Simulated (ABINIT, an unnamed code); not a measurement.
# Ge2Sb2Te5 (P-3m1): G0W0 with ABINIT, start to end, part 2 of 2

How does a plane-wave GW calculation on Ge2Sb2Te5 (P-3m1) run from the first input to the gap?

ABINIT 10.8.3; PBE and many-body steps on it, plane waves. Known limits of the many-body steps: not at the basis limit; model gap, bands may invert with spin-orbit coupling; screening runs away on this mesh; no spin-orbit coupling; coarse k mesh.

So far. Step 2 (Ground state): The gap is direct, at Γ. Step 3 (Empty states on the mesh, 3×3×1 mesh, 333 bands): On this mesh the gap is 0.275 eV.

### 4. Screening, 3×3×1 mesh, 303 bands, screening to 174.2 eV

The RPA dielectric matrix is built and inverted for each q.

This step: RPA screening on PBE, plane waves, norm-conserving pseudopotentials.

Contents of run.abi:

```
acell 3*1.0 Angstrom
rprim 
  4.294064424821 -0.000000000005 0.000000000000
  -2.147032212406 3.718768877384 0.000000000000
  0.000000000000 0.000000000000 17.101346000000
ntypat 3
znucl 32 51 52
natom 9
typat 1 1 2 2 3 3 3 3 3
xred 
  0.333333333333 0.666666666667 0.897105000000
  0.666666666667 0.333333333333 0.102895000000
  0.000000000000 0.000000000000 0.679932000000
  0.000000000000 0.000000000000 0.320068000000
  0.000000000000 0.000000000000 0.000000000000
  0.666666666667 0.333333333333 0.798458000000
  0.333333333333 0.666666666667 0.201542000000
  0.333333333333 0.666666666667 0.580108000000
  0.666666666667 0.333333333333 0.419892000000
pp_dirpath "pseudos"
pseudos "Ge.upf, Sb.upf, Te.upf"
ecut 56
ngkpt 3 3 1
nshiftk 1
shiftk 0 0 0
kptopt 1
chksymbreak 0
istwfk *1
occopt 1
irdwfk 1
optdriver 3
nband 303
ecuteps 6.4
inclvkb 2
awtr 1
symchi 1
indata_prefix "in"
outdata_prefix "out"
tmpdata_prefix "tmp"
```

Launch:

```
> OMP_NUM_THREADS=1 mpirun -n 4 abinit run.abi > log
```

Numbers of over 12 decimals in the logs are rounded to 6 here.

Log:

```text
.Version 10.8.3 of ABINIT. v10.8.2 released Aug 2026.

 Symmetries : space group P-3 m 1 (#164); Bravais hP (primitive hexag.)
[... echo of the input left out ...]
== DATASET  1 ==================================================================
-   mpi_nproc: 4, omp_nthreads: 1 (-1 if OMP is not activated)

--- !DatasetInfo
iteration_state: {dtset: 1, }
dimensions: {natom: 9, nkpt: 3, mband: 303, nsppol: 1, nspinor: 1, nspden: 1, mpw: 37003, }
cutoff_energies: {ecut:  56.0, pawecutdg:  -1.0, }
electrons: {nelect:   2.10000000E+02, charge:   0.00000000E+00, occopt:   1.00000000E+00, tsmear:   1.00000000E-02, }

 SCREENING: Calculation of the susceptibility and dielectric matrices

 Based on a program developped by R.W. Godby, V. Olevano, G. Onida, and L. Reining.
 Incorporated in ABINIT by V. Olevano, G.-M. Rignanese, and M. Torrent.
.Using double precision arithmetic ; gwpc =  8

[... cell and pseudopotentials left out ...]
--------------------------------------------------------------------------------

 ==== K-mesh for the wavefunctions ====
 Number of points in the irreducible wedge :     3
[... list of points left out ...]
 Together with 12 symmetry operations and time-reversal symmetry
 yields     9 points in the full Brillouin Zone.

 ==== Q-mesh for the screening function ====
 Number of points in the irreducible wedge :     3
[... list of points left out ...]
 Together with 12 symmetry operations and time-reversal symmetry
 yields     9 points in the full Brillouin Zone.

 setmesh: FFT mesh size selected  =    32x   32x  150
          total number of points  =       153600

 vcoul_init : cutoff-mode = AUXILIARY_FUNCTION
 q-points for optical limit:   1
     1)      0.000010    0.000020    0.000030

- screening: taking advantage of time-reversal symmetry
- Maximum band index for partially occupied states nbvw = 105
- Remaining bands to be divided among processors   nbcw = 198
- Number of bands treated by each node ~49

 Number of electrons calculated from density =  210.0000; Expected =  210.0000
 average of density, n =  0.113953
 r_s =    1.2796
 omega_plasma =   32.5625 [eV]

 calculating chi0 at frequencies [eV] :
  1    0.000000E+00    0.000000E+00
  2    0.000000E+00    3.256251E+01

--------------------------------------------------------------------------------
  q-point number  1        q = ( 0.000000, 0.000000, 0.000000) [r.l.u.]
--------------------------------------------------------------------------------
[... chi0 elements left out ...]
 For q-point:  0.000010 0.000020 0.000030
  dielectric constant = 571.8095
  dielectric constant without local fields = 624.6648

  Average fulfillment of the sum rule on Im[epsilon] for q-point    1 :     45.37  [%]
[... wings left out ...]
  q-point number  2        q = ( 0.333333, 0.000000, 0.000000) [r.l.u.]
--------------------------------------------------------------------------------
[... chi0 elements left out ...]
  Average fulfillment of the sum rule on Im[epsilon] for q-point    2 :     42.47  [%]

 [... 1 further q-points ...]
```

Hardware: 4 MPI ranks of Arm Neoverse V2, shared host.

Numbers from this step:

```
ε∞ with local fields, on this mesh, along the program's q direction : 571.8
the same without local fields                                       : 624.7
plasma frequency                                                    : 32.56 eV
plane waves in the screening matrix                                 : 1405
```

Local fields lower ε∞ by 8 %. The value itself is an artefact of the mesh, where one narrow direct gap carries too much weight.

### 5. Self-energy, 3×3×1 mesh, 303 bands, screening to 174.2 eV

The self-energy is evaluated for the states that the input lists, and the levels follow from it, in one-shot runs by the linearised quasiparticle equation.

This step: G0W0 on PBE, plane waves, norm-conserving pseudopotentials.

Changes to run.abi since step 4:

```diff
@@ -30,8 +30,15 @@
 irdwfk 1
-optdriver 3
+optdriver 4
 nband 303
+gwcalctyp 0
+ecutsigx 56
+symsigma 1
+nkptgw 1
+kptgw 
+  0.0000000000 0.0000000000 0.0000000000
+bdgw 
+  104 107
 ecuteps 6.4
-inclvkb 2
-awtr 1
-symchi 1
+irdscr 1
+ppmodel 1
 indata_prefix "in"
```

Log:

```text
.Version 10.8.3 of ABINIT. v10.8.2 released Aug 2026.

 Symmetries : space group P-3 m 1 (#164); Bravais hP (primitive hexag.)
[... echo of the input left out ...]
== DATASET  1 ==================================================================
-   mpi_nproc: 4, omp_nthreads: 1 (-1 if OMP is not activated)

--- !DatasetInfo
iteration_state: {dtset: 1, }
dimensions: {natom: 9, nkpt: 3, mband: 303, nsppol: 1, nspinor: 1, nspden: 1, mpw: 37003, }
cutoff_energies: {ecut:  56.0, pawecutdg:  -1.0, }
electrons: {nelect:   2.10000000E+02, charge:   0.00000000E+00, occopt:   1.00000000E+00, tsmear:   1.00000000E-02, }

 SIGMA: Calculation of the GW corrections

 Based on a program developped by R.W. Godby, V. Olevano, G. Onida, and L. Reining.
 Incorporated in ABINIT by V. Olevano, G.-M. Rignanese, and M. Torrent.
.Using double precision arithmetic ; gwpc =  8

[... cell and pseudopotentials left out ...]
--------------------------------------------------------------------------------

 ==== K-mesh for the wavefunctions ====
 Number of points in the irreducible wedge :     3
[... list of points left out ...]
 Together with 12 symmetry operations and time-reversal symmetry
 yields     9 points in the full Brillouin Zone.

 ==== Q-mesh for screening function ====
 Number of points in the irreducible wedge :     3
[... list of points left out ...]
 Together with 12 symmetry operations and time-reversal symmetry
 yields     9 points in the full Brillouin Zone.

 vcoul_init : cutoff-mode = AUXILIARY_FUNCTION
 q-points for optical limit:   1
     1)      0.000010    0.000020    0.000030
 setmesh: FFT mesh size selected  =    48x   48x  225
          total number of points  =       518400

 Number of electrons calculated from density =  210.0000; Expected =  210.0000
 average of density, n =  0.113953
 r_s =    1.2796
 omega_plasma =   32.5625 [eV]

 === KS Band Gaps ===
  >>>> For spin  1
   Minimum direct gap =   0.2753 [eV], located at k-point      :   0.0000  0.0000  0.0000
   Fundamental gap    =   0.2753 [eV], Top of valence bands at :   0.0000  0.0000  0.0000
                                       Bottom of conduction at :   0.0000  0.0000  0.0000
 SIGMA fundamental parameters:
 PLASMON POLE MODEL  1
 number of plane-waves for SigmaX                37003
 number of plane-waves for SigmaC and W           1405
 number of plane-waves for wavefunctions         37003
 number of bands                                   303
 number of independent spin polarizations            1
 number of spinorial components                      1
 number of k-points in IBZ                           3
 number of q-points in IBZ                           3
 number of symmetry operations                      12
 number of k-points in BZ                            9
 number of q-points in BZ                            9
 number of frequencies for dSigma/dE                 9
 frequency step for dSigma/dE [eV]                0.25
 number of omega for Sigma on real axis              0
 max omega for Sigma on real axis  [eV]           0.00
 zcut for avoiding poles [eV]                     0.10

 EPSILON^-1 parameters (SCR file):
 dimension of the eps^-1 matrix on file           1405
 dimension of the eps^-1 matrix used              1405
 number of plane-waves for wavefunctions         37003
 number of bands                                   303
 number of q-points in IBZ                           3
 number of frequencies                               2
 number of real frequencies                          1
 number of imag frequencies                          1

 matrix elements of self-energy operator (all in [eV])

 Perturbative Calculation

--- !SelfEnergy_ee
iteration_state: {dtset: 1, }
kpoint     : [   0.000,    0.000,    0.000, ]
spin       : 1
KS_gap     :    0.275
QP_gap     :    0.287
Delta_QP_KS:    0.012
data: !SigmaeeData |
     Band     E0 <VxcDFT>   SigX SigC(E0)      Z dSigC/dE  Sig(E)    E-E0       E
      104   6.395 -12.915 -13.829   1.033   0.782  -0.279 -12.822   0.094   6.488
      105   7.239 -13.099 -13.759   0.832   0.785  -0.274 -12.964   0.135   7.375
      106   7.515 -11.704  -8.550  -2.967   0.785  -0.274 -11.557   0.147   7.662
      107   7.515 -11.704  -8.550  -2.967   0.785  -0.274 -11.557   0.147   7.662

== END DATASET(S) ==============================================================
================================================================================

 -outvars: echo values of variables after computation  --------
           etotal      0.0000000000E+00
            nband         303
             nkpt           3
          spgroup         164
 [... the other variables as echoed above ...]

 Calculation completed.
```

The job ended (4 MPI ranks).

Numbers from this step:

| Quantity | Value |
| --- | --- |
| G0W0 gap on the points computed | 0.2870 eV |
| starting gap on the mesh | 0.2751 eV |
| k of the valence top | 0, 0, 0 |
| k of the conduction bottom | 0, 0, 0 |
| Z at the valence top | 0.785 |
| Z at the conduction bottom | 0.785 |
| least direct G0W0 gap on the computed points | 0.2870 eV |

The gap on the mesh goes from 0.28 eV to 0.29 eV, a correction of +0.01 eV.

Limits: finite bands, cutoff and mesh; model gap, bands may invert with spin-orbit coupling; no spin-orbit coupling; coarse k mesh. v1 is the top filled band, c1 the lowest empty one. Levels before and after the correction, in eV, zero at the valence-band top of each column:

```tsv
	conduction bottom	valence top
Kohn-Sham	0.28	0.00
G0W0	0.29	0.00
```

```tsv
	level	energy (eV)
Kohn-Sham	Γ v2	-0.845
Kohn-Sham	Γ v1	0.000
Kohn-Sham	Γ c1-c2	0.275
G0W0	Γ v2	-0.887
G0W0	Γ v1	0.000
G0W0	Γ c1-c2	0.287
```

### 7. What came out

- PBE gap: 0.28 eV, direct
- G0W0 gap on the mesh: 0.29 eV
- GW settings: 3×3×1 mesh, 303 bands, screening to 174.2 eV, Godby-Needs plasmon pole
- known limits: not at the basis limit; model gap, bands may invert with spin-orbit coupling; screening runs away on this mesh; no spin-orbit coupling; coarse k mesh

What this shows: G0W0 moves the gap on the mesh from 0.28 eV to 0.29 eV (+0.01 eV), with Z of 0.79 and 0.79 at the edges. Local fields lower the RPA ε∞ on this mesh from 624.66 to 571.81; a Γ-centred mesh this coarse tends to raise both, most where the direct gap is narrow, while a short band sum lowers them. Only 1 of the mesh's irreducible points was corrected, so a valley elsewhere could overtake. The dearest step here is «screening». Bands and cutoff are finite, so the gap is not at the basis limit. The miss can reach some tenths of an eV and take either sign; the mesh is an error of its own. In the G0W0 run levels were corrected at 1 k point alone, so a gap called «on the mesh» is the least over those, and an edge elsewhere would be missed. The 3×3×1 mesh is coarse for this cell, which bears on the long-range parts of exchange and screening. With atoms this heavy and so narrow a gap, spin-orbit coupling can invert the bands. These scalar-relativistic gaps are then model values, not to be set against experiment, and a spin-orbit change taken from DFT can't simply be added. On this mesh the RPA ε∞ passes 90, more than nearly any semiconductor shows; a coarse mesh does this where one point with a narrow direct gap carries much weight. The screening is then too strong, and the G0W0 gap should not be taken as the material's.

[Paths, hosts, dates, memory and timing lines, banners, echoed tables and standing remarks are left out of the program output.]

[Logs are printed without paths, hosts, clocks, repeated set-up lines and the standing remarks that a program may print on its own settings, such as how far it seeks lower states.]

[Runs of the session that timed out or met a known fault of the program may be left out.]

[Hosts, paths, dates, database ids (printed as entryN), source tags and the programs' standing remarks are cut or masked in the printed files.]

[G0W0 gaps are taken among the corrected bands and points alone; a level outside them can change the order at an edge.]

[Where the unnamed code stands beside ABINIT at settings called matched, ABINIT's density can come from a denser mesh and the files from another edition; pairs whose starting gaps differed by over 0.03 eV were left out, so agreement reads better than it is.]
